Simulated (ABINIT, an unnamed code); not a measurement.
# Rhodium: heat capacity C_V against temperature, fitted and tested on a withheld row

The database entry behind the starting cell differs from later determinations by our own check (an axis about 0.2 % short against later determinations), so it need not match the best structure at ambient conditions.

System: Rhodium, 1 Rh in the cell, space group Fm-3m. Cell as run: a = 2.711, b = 2.711, c = 2.711 Å, angles 60.0, 60.0, 60.0°, 1 atoms.

Method: DFT PBE, scalar-relativistic, plane waves, PseudoDojo norm-conserving pseudopotentials (ABINIT 10.8.3). Settings shared by all rows: cutoff 40 Ha, 12×12×12 k-mesh, nonlocal form Legendre, Gaussian occupations, smearing width 0.01 Ha, 6×6×6 q-mesh, DOS mesh 20×20×20. The electron-phonon coupling of Rhodium (Fm-3m) is weak, λ = 0.40 with ω_log = 242 K, which gives an estimated Tc of 0.41 K at μ* = 0.13; the meshes were not tested. The base run prints -1.2 GPa, mostly the error of a finite basis; the relaxation, with a smoothed and higher cutoff, had brought the cell to rest. λ is 0.40 by tetrahedra on the dense mesh and 0.39 by the unnamed code's sums without a broadening; neither is converged in the meshes. These are harmonic frequencies at zero temperature: anharmonic shifts and linewidths and thermal expansion are left out. The cutoff lies under the value recommended for these files.

Harmonic thermodynamic functions per atom, summed over the density of states scaled to three modes an atom; melting is ignored.

Results; the value marked ? is withheld:

```csv
temperature (K),heat capacity C_V (J/mol-atom/K)
0,0.00
50,5.32
100,15.60
200,22.01
300,23.58
400,24.16
500,?
600,24.59
700,24.68
800,24.74
900,24.79
1000,24.82
```

Choose a law, fit it, and give the withheld heat capacity C_V (temperature = 500 K).

**Law.** At high temperature the harmonic heat capacity approaches 3R as C_V = 3R (1 − Θ²/20T² + b/T⁴), a parabola in 1/T², with Θ the second-moment Debye temperature. Only rows above 0.85 × 3R are used. In symbols, C_V = c0 + c1 w + c2 w², w = 10⁴/T², with heat capacity C_V in J/mol-atom/K.

**Fit.** Least squares on 8 rows gives c0 = 24.9421, c1 = -12.7295 and c2 = 4.011.

```
temperature (K)         w  computed     fit  computed − fit
            200      0.25     22.01  22.010           0.000
            300   0.11111     23.58  23.577           0.003
            400    0.0625     24.16  24.162          -0.002
            600  0.027778     24.59  24.592          -0.002
            700  0.020408     24.68  24.684          -0.004
            800  0.015625     24.74  24.744          -0.004
            900  0.012346     24.79  24.786           0.004
           1000      0.01     24.82  24.815           0.005
```

The intercept, 24.94, stands against 3R = 24.94 J/(mol K). From the linear term, Θ = √(−20 × 10⁴ c1 / c0) = 319 K.

**Prediction.** At temperature = 500 K, w = 0.04, so the law predicts 24.439 J/mol-atom/K. The computed value is 24.44 J/mol-atom/K, within one unit of its last digit of the prediction. The row lies between fitted rows, so this is an interpolation. The miss is of the size of the rounding of the printed values.

Measured cost of this study's runs, whether or not they are used above (ABINIT, PBE, Rh, 1 atom, k-mesh 12×12×12, cutoff 40 Ha), on shared hosts:

| run | q-mesh | hardware | wall time |
| --- | --- | --- | --- |
| single point | – | 16 MPI ranks of Arm Neoverse V2 | 3.8 s |
| phonons by linear response | 6×6×6 | 16 MPI ranks of Arm Neoverse V2 | 31 min |
| phonon density of states | 6×6×6 | 1 thread of Arm Neoverse V2 | 0.68 s |

Each time is that of one step. Some steps read the files of earlier runs, which need not all be listed here.

[Host names and launcher messages were left out of these logs when they were recorded.]

[Logs are printed without paths, hosts, clocks, repeated set-up lines and the standing remarks that a program may print on its own settings, such as how far it seeks lower states.]

[Hosts, paths, dates, database ids (printed as entryN), source tags and the programs' standing remarks are cut or masked in the printed files.]
